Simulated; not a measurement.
# BaMgMnO3: parallel and opposed starts

Does BaMgMnO3 prefer parallel or opposed moments?

Calculated with an electronic-structure code; LDA with U = 5.2 eV on Mn d; plane-wave spin-polarised DFT, collinear, default PAW files, self-consistent single point.

Most raw output is cut from this account.

In doubt: couplings from runs with rigid moments are approximate, which bears on exchange couplings and what follows from them.

**1. The starting structure**

It takes space group P1 (No. 1, triclinic). The conventional cell has a = 3.704 Å, b = 4.274 Å, c = 5.845 Å, α = 108.59°, β = 105.23°, γ = 90.43°. Nearest to Ba lie 9 O at 2.78 to 3.50 Å and 4 Mn at 3.26 to 3.54 Å and 5 Mg at 3.34 to 3.54 Å. Nearest to Mg lie 5 O at 1.99 to 2.16 Å. Nearest to Mn lie 5 O at 2.06 to 2.18 Å. Nearest to O lie 1 Mg at 1.99 Å and 1 Mn at 2.06 Å and 4 Ba at 2.79 to 2.85 Å. Nearest to O lie 2 Mn at 2.13 to 2.18 Å and 2 Mg at 2.13 to 2.16 Å and 2 Ba at 2.78 to 2.91 Å. Nearest to O lie 2 Mg at 2.06 to 2.07 Å and 2 Mn at 2.16 to 2.18 Å and 3 Ba at 2.94 to 3.50 Å. Farther neighbours and most contacts between anions are not listed.

**2. Run 1 (ferro +)**

The first start has every moment pointing the same way.

Input file input.yaml:

```yaml
crystal:
  lattice:
    - [3.7035842268, 0.0, 0.0]
    - [-0.0318933552, 4.2734739909, 0.0]
    - [-1.535797626, -1.874973846, 5.3183752021]
  atoms:
    - { symbol: Ba, position: [0.63828392, 0.62964222, 0.47325366] }
    - { symbol: Mg, position: [0.31433538, 0.31461145, 0.84428738] }
    - { symbol: Mn, position: [0.93146513, 0.93618644, 0.08555242], spin: 4.5 }
    - { symbol: O, position: [0.14219443, 0.13432995, 0.4702533] }
    - { symbol: O, position: [0.33701527, 0.8323581, 0.87856557] }
    - { symbol: O, position: [0.88670587, 0.40287185, 0.01475466] }
magnetization:
  spin_polarized: true
kpoints:
  mp_grid: { grid: [10, 8, 6] }
hamiltonian:
  xc: lda
  hubbard:
    sites: [{ species: Mn, l: d, u_eff: 5.2 }]
    projectors: ortho-atomic
scf:
  occupations: { method: fermi_dirac, width: 0.1 }
checkpoint:
  write: ground.run
  compress: false
  write_wavefunctions: false
  write_every: 100000
```

Run with:

```sh
$ dft run input.yaml --threads 4 --pin off --max-ram 8192MiB --backend cpu --events-out ev --progress --plain --runs-dir out
```

Run time: 53 s. Hardware: 4 threads of Arm Neoverse V2, shared host; peak memory 1.3 GiB; 3.3 min of CPU time.

Site moment by atom:

```
atom  site moment (μB)
 Ba1              0.01
 Mg2              0.00
 Mn3              4.04
  O4              0.04
  O5              0.07
  O6              0.06
```

The run ends ferromagnetic, with moments up to 4.04 μB.

**3. Start 2: antiferro q=(1/2,1/2,1/2) +−**

Wavevectors q are in fractions of the reciprocal vectors of the first cell as typed.

Opposed moments come next.

To compare like with like, the orbital state of the lowest run so far is carried over.

This order needs a doubled cell of 12 atoms.

Input file input.yaml:

```yaml
crystal:
  lattice:
    - [7.4071684536, 0.0, 0.0]
    - [3.6716908716, 4.2734739909, 0.0]
    - [2.1677866008, -1.874973846, 5.3183752021]
  atoms:
    - { symbol: Ba, position: [0.76769402, 0.62964222, 0.47325366] }
    - { symbol: Ba, position: [0.26769402, 0.62964222, 0.47325366] }
    - { symbol: Mg, position: [0.577718275, 0.31461145, 0.84428738] }
    - { symbol: Mg, position: [0.077718275, 0.31461145, 0.84428738] }
    - { symbol: Mn, position: [0.954863135, 0.93618644, 0.08555242], spin: 4.5 }
    - { symbol: Mn, position: [0.454863135, 0.93618644, 0.08555242], spin: -4.5 }
    - { symbol: O, position: [0.76880559, 0.13432995, 0.4702533] }
    - { symbol: O, position: [0.26880559, 0.13432995, 0.4702533] }
    - { symbol: O, position: [0.3130458, 0.8323581, 0.87856557] }
    - { symbol: O, position: [0.8130458, 0.8323581, 0.87856557] }
    - { symbol: O, position: [0.23453968, 0.40287185, 0.01475466] }
    - { symbol: O, position: [0.73453968, 0.40287185, 0.01475466] }
magnetization:
  spin_polarized: true
kpoints:
  mp_grid: { grid: [6, 8, 6] }
hamiltonian:
  xc: lda
  hubbard:
    occupation_matrices:
      a2_more:
        matrix:
          - [0.9877, 0.0016, 0.001, 0.0014, -0.0001]
          - [0.0016, 0.9898, -0.0004, -0.0018, 0.0]
          - [0.001, -0.0004, 0.9956, -0.0004, -0.0003]
          - [0.0014, -0.0018, -0.0004, 0.9934, -0.0001]
          - [-0.0001, 0.0, -0.0003, -0.0001, 0.9973]
      a2_less:
        matrix:
          - [0.0816, -0.0037, -0.0035, 0.0182, 0.0006]
          - [-0.0037, 0.0674, 0.0003, 0.001, -0.0019]
          - [-0.0035, 0.0003, 0.0463, -0.0013, -0.0011]
          - [0.0182, 0.001, -0.0013, 0.0976, 0.0006]
          - [0.0006, -0.0019, -0.0011, 0.0006, 0.0333]
    sites:
      - { site: 4, l: d, u_eff: 5.2, starting_ns: [{ spin: up, occupation_matrix: a2_more }, { spin: down, occupation_matrix: a2_less }] }
      - { site: 5, l: d, u_eff: 5.2, starting_ns: [{ spin: up, occupation_matrix: a2_less }, { spin: down, occupation_matrix: a2_more }] }
    projectors: ortho-atomic
scf:
  occupations: { method: fermi_dirac, width: 0.1 }
  lower_state_search: "off"
checkpoint:
  write: ground.run
  compress: false
  write_wavefunctions: false
  write_every: 100000
output:
  write_density: true
  write_potential: true
  elf: true
  volumetric_format: npy
```

It took 81 s on 4 threads; peak memory 2.3 GiB.

Site moment by atom:

```
atom  site moment (μB)
 Ba1              0.00
 Ba2              0.00
 Mg3              0.00
 Mg4              0.00
 Mn5              4.02
 Mn6             -4.02
  O7              0.03
  O8             -0.03
  O9              0.01
 O10             -0.01
 O11              0.00
 O12              0.00
```

The run ends antiferromagnetic, with moments up to 4.02 μB, 5.61 meV an atom below the first run in free energy.

**4. Run 3 (antiferro q=(0,1/2,1/2) +−)**

The density is converged from the given moments; the state reached depends on that start.

To compare like with like, the orbital state of the lowest run so far is carried over.

The cell is doubled to 12 atoms to hold this order.

This run holds the same structure in another cell (a 7.407 → 3.704 Å, b 5.634 → 8.547 Å, α 90.1 → 66.5°, β 69.0 → 105.0°, γ 49.3 → 90.4°).

Input file input.yaml:

```yaml
crystal:
  lattice:
    - [3.7035842268, 0.0, 0.0]
    - [-0.0637867104, 8.5469479818, 0.0]
    - [-1.5676909812, 2.3985001449, 5.3183752021]
  atoms:
    - { symbol: Ba, position: [0.63828392, 0.07819428, 0.47325366] }
    - { symbol: Ba, position: [0.63828392, 0.57819428, 0.47325366] }
    - { symbol: Mg, position: [0.31433538, 0.735162035, 0.84428738] }
    - { symbol: Mg, position: [0.31433538, 0.235162035, 0.84428738] }
    - { symbol: Mn, position: [0.93146513, 0.42531701, 0.08555242], spin: 4.5 }
    - { symbol: Mn, position: [0.93146513, 0.92531701, 0.08555242], spin: -4.5 }
    - { symbol: O, position: [0.14219443, 0.832038325, 0.4702533] }
    - { symbol: O, position: [0.14219443, 0.332038325, 0.4702533] }
    - { symbol: O, position: [0.33701527, 0.976896265, 0.87856557] }
    - { symbol: O, position: [0.33701527, 0.476896265, 0.87856557] }
    - { symbol: O, position: [0.88670587, 0.194058595, 0.01475466] }
    - { symbol: O, position: [0.88670587, 0.694058595, 0.01475466] }
magnetization:
  spin_polarized: true
kpoints:
  mp_grid: { grid: [9, 4, 6] }
hamiltonian:
  xc: lda
  hubbard:
    occupation_matrices:
      a2_more:
        matrix:
          - [0.9868, 0.0016, 0.001, 0.001, -0.0001]
          - [0.0016, 0.9879, -0.0005, -0.0016, 0.0001]
          - [0.001, -0.0005, 0.9952, -0.0003, -0.0004]
          - [0.001, -0.0016, -0.0003, 0.9933, 0.0]
          - [-0.0001, 0.0001, -0.0004, 0.0, 0.997]
      a2_less:
        matrix:
          - [0.0847, -0.0035, -0.0036, 0.0204, 0.0006]
          - [-0.0035, 0.0723, 0.0003, 0.0007, -0.0021]
          - [-0.0036, 0.0003, 0.0493, -0.0015, -0.0013]
          - [0.0204, 0.0007, -0.0015, 0.102, 0.0005]
          - [0.0006, -0.0021, -0.0013, 0.0005, 0.034]
    sites:
      - { site: 4, l: d, u_eff: 5.2, starting_ns: [{ spin: up, occupation_matrix: a2_more }, { spin: down, occupation_matrix: a2_less }] }
      - { site: 5, l: d, u_eff: 5.2, starting_ns: [{ spin: up, occupation_matrix: a2_less }, { spin: down, occupation_matrix: a2_more }] }
    projectors: ortho-atomic
scf:
  occupations: { method: fermi_dirac, width: 0.1 }
  lower_state_search: "off"
checkpoint:
  write: ground.run
  compress: false
  write_wavefunctions: false
  write_every: 100000
```

The job ended after 51 s (4 threads; peak memory 1.9 GiB; 3.4 min of CPU time).

Site moment by atom:

```
atom  site moment (μB)
 Ba1              0.00
 Ba2              0.00
 Mg3              0.00
 Mg4              0.00
 Mn5              4.03
 Mn6             -4.03
  O7             -0.03
  O8              0.03
  O9             -0.06
 O10              0.06
 O11              0.00
 O12              0.00
```

The run ends antiferromagnetic, with moments up to 4.03 μB, 2.43 meV an atom below the first run in free energy.

**5. Run 4 (antiferro q=(0,0,1/2) +−)**

The shells start from the occupation matrices of the lowest run so far, in the hope that the orders share one orbital state.

The cell is doubled to 12 atoms to hold this order.

This run holds the same structure in another cell (b 8.547 → 4.274 Å, c 6.041 → 11.689 Å, α 66.5 → 108.6°).

input.yaml, the sections that differ from step 4:

```yaml
crystal:
  lattice:
    - [3.7035842268, 0.0, 0.0]
    - [-0.0318933552, 4.2734739909, 0.0]
    - [-3.071595252, -3.749947692, 10.6367504042]
  atoms:
    - { symbol: Ba, position: [0.63828392, 0.62964222, 0.23662683] }
    - { symbol: Ba, position: [0.63828392, 0.62964222, 0.73662683] }
    - { symbol: Mg, position: [0.31433538, 0.31461145, 0.42214369] }
    - { symbol: Mg, position: [0.31433538, 0.31461145, 0.92214369] }
    - { symbol: Mn, position: [0.93146513, 0.93618644, 0.04277621], spin: 4.5 }
    - { symbol: Mn, position: [0.93146513, 0.93618644, 0.54277621], spin: -4.5 }
    - { symbol: O, position: [0.14219443, 0.13432995, 0.23512665] }
    - { symbol: O, position: [0.14219443, 0.13432995, 0.73512665] }
    - { symbol: O, position: [0.33701527, 0.8323581, 0.439282785] }
    - { symbol: O, position: [0.33701527, 0.8323581, 0.939282785] }
    - { symbol: O, position: [0.88670587, 0.40287185, 0.00737733] }
    - { symbol: O, position: [0.88670587, 0.40287185, 0.50737733] }
kpoints:
  mp_grid: { grid: [10, 8, 3] }
# magnetization, hamiltonian, scf, checkpoint: as in step 4
```

Wall time 66 s (4 threads); peak memory 2.1 GiB; 4.4 min of CPU time.

The run ends antiferromagnetic, with moments up to 4.04 μB, 0.195 meV an atom below the first run in free energy.

**6. Run 5 (ferro +)**

The same order again, its shells started from the orbital state of the lowest run.

Input file input.yaml:

```yaml
crystal:
  lattice:
    - [3.7035842268, 0.0, 0.0]
    - [-0.0318933552, 4.2734739909, 0.0]
    - [-1.535797626, -1.874973846, 5.3183752021]
  atoms:
    - { symbol: Ba, position: [0.63828392, 0.62964222, 0.47325366] }
    - { symbol: Mg, position: [0.31433538, 0.31461145, 0.84428738] }
    - { symbol: Mn, position: [0.93146513, 0.93618644, 0.08555242], spin: 4.5 }
    - { symbol: O, position: [0.14219443, 0.13432995, 0.4702533] }
    - { symbol: O, position: [0.33701527, 0.8323581, 0.87856557] }
    - { symbol: O, position: [0.88670587, 0.40287185, 0.01475466] }
magnetization:
  spin_polarized: true
kpoints:
  mp_grid: { grid: [10, 8, 6] }
hamiltonian:
  xc: lda
  hubbard:
    occupation_matrices:
      a2_more:
        matrix:
          - [0.9868, 0.0016, 0.001, 0.001, -0.0001]
          - [0.0016, 0.9879, -0.0005, -0.0016, 0.0001]
          - [0.001, -0.0005, 0.9952, -0.0003, -0.0004]
          - [0.001, -0.0016, -0.0003, 0.9933, 0.0]
          - [-0.0001, 0.0001, -0.0004, 0.0, 0.997]
      a2_less:
        matrix:
          - [0.0847, -0.0035, -0.0036, 0.0204, 0.0006]
          - [-0.0035, 0.0723, 0.0003, 0.0007, -0.0021]
          - [-0.0036, 0.0003, 0.0493, -0.0015, -0.0013]
          - [0.0204, 0.0007, -0.0015, 0.102, 0.0005]
          - [0.0006, -0.0021, -0.0013, 0.0005, 0.034]
    sites:
      - { site: 2, l: d, u_eff: 5.2, starting_ns: [{ spin: up, occupation_matrix: a2_more }, { spin: down, occupation_matrix: a2_less }] }
    projectors: ortho-atomic
scf:
  occupations: { method: fermi_dirac, width: 0.1 }
  lower_state_search: "off"
checkpoint:
  write: ground.run
  compress: false
  write_wavefunctions: false
  write_every: 100000
```

Run time: 51 s. Hardware: 4 threads; peak memory 1.3 GiB; 3.3 min of CPU time.

The run ends ferromagnetic, with moments up to 4.04 μB.

It ends on the same state as the earlier run of this order.

**7. Ranking**

Lowest of the starts tried; no proof of the ground state. Ranking, by row:

```
                 typed order        final state  order kept  energy over the lowest (meV an atom)  energy (meV a magnetic atom)  largest moment (μB)  net moment (μB a cell)  atoms
antiferro q=(1/2,1/2,1/2) +-  antiferromagnetic         yes                                     0                             0                 4.02                       0     12
  antiferro q=(0,1/2,1/2) +-  antiferromagnetic         yes                                 3.178                         19.07                4.029                       0     12
    antiferro q=(0,0,1/2) +-  antiferromagnetic         yes                                 5.412                         32.47                 4.04                       0     12
                     ferro +      ferromagnetic         yes                                 5.606                         33.64                 4.04                       5      6
```

**8. Against a Heisenberg model**

Couplings from a run on the lowest state (rigid moments), for some of the shells:

```
 pair  distance (Å)  mean J (meV)  range within the shell (meV)
Mn–Mn          3.70         -5.67                             0
Mn–Mn          4.27         -4.09                             0
Mn–Mn          5.63        -0.170                             0
Mn–Mn          5.68        -0.165                             0
Mn–Mn          5.84       -0.0804                             0
Mn–Mn          6.04        -0.118                         0.034
Mn–Mn          6.21        -0.122                             0
Mn–Mn          7.41       -0.0169                             0
```

With E = −Σ J e·e over ordered pairs, summed pair by pair out to 11.91 Å, the orders cost (meV a magnetic atom):

```
                 typed order  self-consistent  from the couplings
antiferro q=(1/2,1/2,1/2) +-              0.0                 0.0
  antiferro q=(0,1/2,1/2) +-             19.1                21.4
    antiferro q=(0,0,1/2) +-             32.5                37.9
                     ferro +             33.6                40.0
```

**9. Summary of results**

```json
{"lowest state found": "antiferromagnetic (typed antiferro q=(1/2,1/2,1/2) +−)", "largest site moment in that state": "4.02 μB", "net moment a cell in that state": "0 μB", "next state": "antiferromagnetic, 19.1 meV a magnetic atom higher"}
```

In words: Of the runs that finished, the antiferromagnetic state from the start «antiferro q=(1/2,1/2,1/2) +−» lies lowest, with moments up to 4.02 μB, 19 meV a magnetic atom below the next, another antiferromagnetic state. The moments on Mn change by no more than 1 % between the orders, so they keep their size. A coupling run on the lowest state with moments reads a negative rotation (-0.34 meV a cell at q = (0.00, 0.00, 0.43) of its cell, a point of a coarse mesh), so another order, collinear or not, may lie lower; for orders in the ranking the self-consistent energies outweigh this reading. The couplings rank the orders as the self-consistent runs do; the largest miss is 6.37 meV, on an order at 33.6 meV.

**Limits.** The k meshes of the cells are not all equivalent, which blurs small differences. Only the starts of this study were tried; further patterns, canted and longer-period orders are not in the ranking. The cell is a computed entry of a database, at its computed volume; whether it is the phase that this substance takes at low temperature was not checked, so the results belong to this structure alone. The program's own search for lower states was off in the run that this rests on.

[Logs and program files are shortened in this print: banners, set-up blocks, solver, clock and traceback lines can be left out without a mark of their own.]

[Logs are printed without paths, hosts, clocks, repeated set-up lines and the standing remarks that a program may print on its own settings, such as how far it seeks lower states.]

[Hosts, paths, dates, database ids (printed as entryN), source tags and the programs' standing remarks are cut or masked in the printed files.]

[Where a cell is said to come from a database of computed structures, the database is the Materials Project.]
